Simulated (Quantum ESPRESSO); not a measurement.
# Li2O: pressure against volume, fitted and tested on a withheld row

System: Li2O, 2 Li and 1 O in the cell, space group Fm-3m. From the study “Li2O (Fm-3m): the LO frequency by hand”.

Method: DFT LDA, scalar-relativistic, plane waves, GBRV ultrasoft pseudopotentials (Quantum ESPRESSO 7.5). Settings shared by all rows: cutoff 55 Ry, 8×8×8 k-mesh, fixed occupations, SCF threshold 1.00e-12 Ry.

Each row is one run; the cell is scaled evenly and the fractional positions agree within 0.0002.

The table, with one value held back (times on 4 MPI ranks of Intel Xeon at 2.60GHz (Ice Lake), shared host):

| volume (Å³/atom) | pressure (GPa) | time |
| --- | --- | --- |
| 7.1362 | 6.44 | 3 s |
| 7.3639 | ? | 3.9 s |
| 7.5917 | -0.13 | 3.2 s |
| 7.8194 | -2.75 | 3.1 s |
| 8.0472 | -5.01 | 3.2 s |

Fit the rows given and predict the pressure at volume = 7.3639 Å³/atom.

**Law.** The bulk modulus is B = −dP/d ln V, and it changes with volume, so the pressure is fitted as a parabola in u = ln(V/7.5917). In symbols, P = c0 + c1 u + c2 u², with pressure in GPa.

**Fit.** Least squares on 4 rows gives c0 = -0.12421, c1 = -94.6007 and c2 = 185.417.

| volume (Å³/atom) | u | computed | fit | computed − fit |
| --- | --- | --- | --- | --- |
| 7.1362 | -0.061875 | 6.44 | 6.439 | 0.001 |
| 7.5917 | 0 | -0.13 | -0.124 | -0.006 |
| 7.8194 | 0.029552 | -2.75 | -2.758 | 0.008 |
| 8.0472 | 0.058269 | -5.01 | -5.007 | -0.003 |

At V = 7.5917, where u = 0, the slope gives B = −dP/d ln V = 94.6 GPa. The fit crosses zero pressure at u = -0.00131, V = 7.582 Å³/atom.

**Prediction.** At volume = 7.3639 Å³/atom, u = -0.030466, so the law predicts 2.930 GPa. The computed value is 2.91 GPa, 0.020 below the prediction (0.7 % of it). The row lies between fitted rows, so this is an interpolation.

[Hosts, paths, dates, database ids (printed as entryN), source tags and the programs' standing remarks are cut or masked in the printed files.]
